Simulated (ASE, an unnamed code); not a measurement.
# NaC3O3 (Fddd) (112 atoms): geometry optimisation, part 3 of 3

How does NaC3O3 (Fddd) (112 atoms) relax, and what do bonds, charges and levels look like afterwards?

unnamed code; Kohn-Sham DFT, r2SCAN, PAW (set soft_2), plane waves.

So far. Step 3 (Relaxation): The relaxation changed the energy by -204 meV/atom, and atoms moved by 0.11 Å r.m.s., 0.29 Å at most.

**5. Single point at the relaxed geometry (continued)**

ELF in the bc plane at fractional x = 0.002, with atoms of Na and C and O within 0.2 Å of it. It is the smooth field of the valence electrons, not physical close to the nuclei.

Ten even steps from '_' (0.00) to '@' (0.84), each cell a mean:
```
____..**++++**..__________..............__________::******--____
________::..__..::..____..==****++**++--____..--==--..__________
________..++%%@@%%**::__..++**--::++**--____==%%@@@@%%==..______
________--##%%%%%%%%==____==%%@@%%%%**::__::**%%%%%%%%**::______
________::**%%%%%%##==__..**%%##++%%%%--__..++##%%%%##==..______
**++::____..------::..____--%%@@@@@@**..____..::--::..______--**
@@@@##::____::--====--..____..----::____..--==++++--..____++@@@@
++%%##--__::**%%%%%%##++..______________--##%%%%%%%%==__..++%%**
%%%%**::__..**%%%%%%%%**::______________--%%@@@@@@##--____==##%%
..++**--____--##@@%%**::__________________--**%%##==..__..++**--
++++==::______....__..--::____________::==--..__________..==++++
__________________==**==**++________::**====**::________________
::::....__________--**++**==________..++****==____________......
++****--______..::....::..__________________..----::____..==****
::++**--____==%%@@@@##--________________::**@@@@@@##::__..++**--
%%%%**::__::**%%%%%%%%**::______________==##%%%%%%%%==____==%%%%
++%%%%--__::++%%%%%%##==..______________::++##%%##**--____++%%##
@@@@**..____::------::..____--++**==::____..::----::..____--##@@
--::______::--====--..____==%%@@@@@@##::__..--==++++==::____..--
________--**%%%%%%##==____++%%##==%%##--__::**%%%%%%%%++::______
________--##@@%%%%%%==____==##%%%%%%**::__..**%%@@@@%%**..______
________..==##@@%%**..__..++**--..++**--____::**####==..________
______..--::......______..--++++++**++--____________::====..____
____::**++++**::____________________..____________==**--++++____
```
Columns run along b (11.5 Å), rows up along c (14.3 Å). Atoms in or near the plane, at fractional coordinates: Na at (0.15, 0.00), Na at (0.35, 0.50), Na at (0.65, 0.50), Na at (0.85, 0.00), C at (0.50, 0.10), C at (0.00, 0.40), C at (0.00, 0.60), C at (0.50, 0.90), O at (0.50, 0.81), O at (0.00, 0.69), O at (0.00, 0.31), O at (0.50, 0.19).

Valence density in the bc plane at fractional x = 0.002, with atoms of Na and C and O within 0.2 Å of it. It is the smooth field of the valence electrons, not physical close to the nuclei.

Ten steps, logarithmic in the rise over the least value, from '_' (0 e/Å³) to '@' (16 e/Å³), each cell a mean:
```
____..++%%%%++..____________....::....____________::**%%##--____
________......____________..--====--::__________........________
__________..--==--::______..--++++==::..____..--====--..________
________..--++##**==..____::==****++--..__..::++##**==::________
__________::==**++--..____::++##%%**--..____::==++++--..________
....______..::----::..____..::==++--..______..::::::..________..
**++::______..------::____________________..--==--::..____..--**
##**--..__..::++****==..________________..--++****==..____::++##
**==::..____::++****==::________________..::++**++--..____..--++
++==::..____..::----::____________________..::::::..______..--++
==--..______________..::::____________::====..____________..::--
....______________--##@@%%==________::##@@@@**..____________....
::....____________::##@@##--________..++%%##==..____________..::
==--::..__________........______________........__________..--==
++==::..____..::----::..__________________::--====::______..--++
**++--..__..::++##**==..________________..--++##**==..____..==**
%%**--..__..::==**++--..__________________::==++++--..____::++##
++--..______..::--::..________......______..::::::::..____..::==
__________..::----::..____..--++**++::______::--==--::..________
________..::++****==..____::==##%%**--..__..::++****==::________
________..--++****==..____..--++**++--..____::==****==..________
__________..::----..______..--==++==::..______..::::..__________
______..::::..____________..::--==--::____________..--==--..____
____..**@@@@**..____________........______________--%%@@%%==____
```
Columns run along b (11.5 Å), rows up along c (14.3 Å). Atoms in or near the plane, at fractional coordinates: Na at (0.15, 0.00), Na at (0.35, 0.50), Na at (0.65, 0.50), Na at (0.85, 0.00), C at (0.50, 0.10), C at (0.00, 0.40), C at (0.00, 0.60), C at (0.50, 0.90), O at (0.50, 0.81), O at (0.00, 0.69), O at (0.00, 0.31), O at (0.50, 0.19).

Mean Löwdin charges: C +0.30, Na +0.78, O -0.45 e (they miss 0.86 % of the electrons, so they add up to more than the cell's charge).

Local excerpt of 10 atoms (numbers count through the whole input) about Na13, one of the 16 Na atoms; x, y, z are measured from there.

```tsv
atom	x	y	z	distance (Å)	bonds	Löwdin charge (e)
Na13	0.00	0.00	0.00	0.00	6	0.78
O66	-1.96	-1.17	-0.88	2.45	3	-0.45
O108	-0.35	-0.98	2.23	2.46	3	-0.45
O68	2.00	-1.17	0.85	2.46	3	-0.45
O106	0.38	-0.94	-2.26	2.48	3	-0.44
O88	-1.64	1.44	1.27	2.52	3	-0.44
O102	1.59	1.52	-1.39	2.60	3	-0.44
O111	1.60	1.90	1.28	2.79	3	-0.44
O93	-1.64	1.95	-1.40	2.91	3	-0.44
C27	-1.97	-1.16	-2.12	3.12	3	0.29
```

The column of bonds counts only the pairs C-C within 1.88 Å, C-O within 1.62 Å, O-Na within 2.73 Å; other neighbours, such as metal atoms beside each other in a compound, aren't counted, and periodic images can show an atom twice.

**6. Results**

| Property | Result |
| --- | --- |
| energy change in the relaxation | -204.5 meV/atom |
| r.m.s. displacement | 0.111 Å |
| largest displacement | 0.29 Å |
| free energy per atom | -564.0644 eV/atom |
| density | 2.182 g/cm³ |
| pressure | -0.4993 GPa |
| r.m.s. force component | 0.00929 eV/Å |
| gap (highest filled to lowest empty level) | 1.108 eV |
| wall time of the 3 DFT runs | 4.1 min |

Relaxation lowers the energy by 204 meV/atom and moves atoms by 0.11 Å r.m.s.; the r.m.s. force component goes from 4.1 to 0.0093 eV/Å, the pressure goes from 4.0 to -0.50 GPa, and the gap from 0.496 to 1.11 eV. The r.m.s. move is of the size of the random displacements put into the start (0.104 Å r.m.s. in three dimensions). From the first step to the last the energy fell by 22.903 eV, and the largest move was 0.29 Å (Na13). The C-O bonds change most in mean length: from 1.249 Å (spread 0.088) to 1.242 Å (spread 0.001). The highest filled and lowest empty levels differ by 1.11 eV on the run's k-points; the mesh holds the band edges only if they fold onto it, so the gap at this level can be narrower or closed, while semilocal functionals tend to narrow gaps against experiment.

**Limits.** Forces of over 1 eV/Å at the start, largest on C, show that the listed positions lie far from a minimum at this level.

Measured cost of this study's runs, whether or not they are used above (NaC3O3, 112 atoms), on shared hosts:

| program | run | level | k-mesh | cutoff | hardware | runs | wall time |
| --- | --- | --- | --- | --- | --- | --- | --- |
| ASE | building the cell | – | – | – | 1 thread of Intel Xeon at 2.80GHz (Skylake/Cascade Lake) | 1 | 0.81 s |
| unnamed code | SCF and DOS | r2SCAN | 2×1×1 | 500 eV | 8 threads of Arm Neoverse V2 | 2 | 54 to 58 s each |
| unnamed code | relaxation of atoms | r2SCAN | 2×1×1 | 500 eV | 8 threads of Arm Neoverse V2 | 1 | 2.2 min |

[Logs are printed without paths, hosts, clocks, repeated set-up lines and the standing remarks that a program may print on its own settings, such as how far it seeks lower states.]

[Hosts, paths, dates, database ids (printed as entryN), source tags and the programs' standing remarks are cut or masked in the printed files.]
